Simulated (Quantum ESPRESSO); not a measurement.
Optical response of NaCl. Symmetry: Fm-3m, No. 225, cubic system. The conventional cell has a = 5.620 Å, b = 5.620 Å, c = 5.620 Å, α = 90.00°, β = 90.00°, γ = 90.00°. Cl has 6 Na at 2.81 Å nearest. Nearest to Na lie 6 Cl at 2.81 Å. Farther neighbours and most contacts between anions are not listed. The calculation used DFT, PBE, plane waves with norm-conserving potentials (PseudoDojo), scalar-relativistic, independent-particle optical response without local fields and without the non-local commutator (and 2 further levels or steps) in Quantum ESPRESSO 7.5, with response mesh 11×11×11, line width 0.2 eV, cutoff 90 Ry in one of its runs. The electronic dielectric constant ε∞, mean over x, y and z (by symmetry where fewer were run) (independent particles) is 3.16 and the main peak of Im epsilon, first axis is 8.81 eV. It took 4 runs, 6.6 min in all on 4 MPI ranks of Arm Neoverse V2, shared host (the runs of this entry). At this level (PBE, independent particles) NaCl has ε∞ = 3.16 and n = 1.78 at 1550 nm, and Im ε peaks at 8.8 eV. Distinct maxima of Im ε, read by a parabola through the highest points, lie at 8.48 eV (5.0), 8.81 eV (6.1), 10.85 eV (5.7) and 11.35 eV (5.2). The database entry behind the starting cell differs from later determinations by our own check (an axis about 0.4 % short against later determinations). Excitons and phonon-assisted transitions are missing, and so are local fields; PBE gaps are as a rule too small, which pulls the onset down and ε∞ up. epsilon.x leaves out the commutator of the non-local potential, so its intensities are off, as a rule too high.

```
CELL_PARAMETERS angstrom
0.00000 2.81000 2.81000
2.81000 0.00000 2.81000
2.81000 2.81000 0.00000
ATOMIC_POSITIONS crystal
Cl 0.50000 0.50000 0.50000
Na 0.00000 0.00000 0.00000
```

[Machine, clock, banner and «Message from routine» lines are left out of the logs.]

[Logs are printed without paths, hosts, clocks, repeated set-up lines and the standing remarks that a program may print on its own settings, such as how far it seeks lower states.]

[Hosts, paths, dates, database ids (printed as entryN), source tags and the programs' standing remarks are cut or masked in the printed files.]
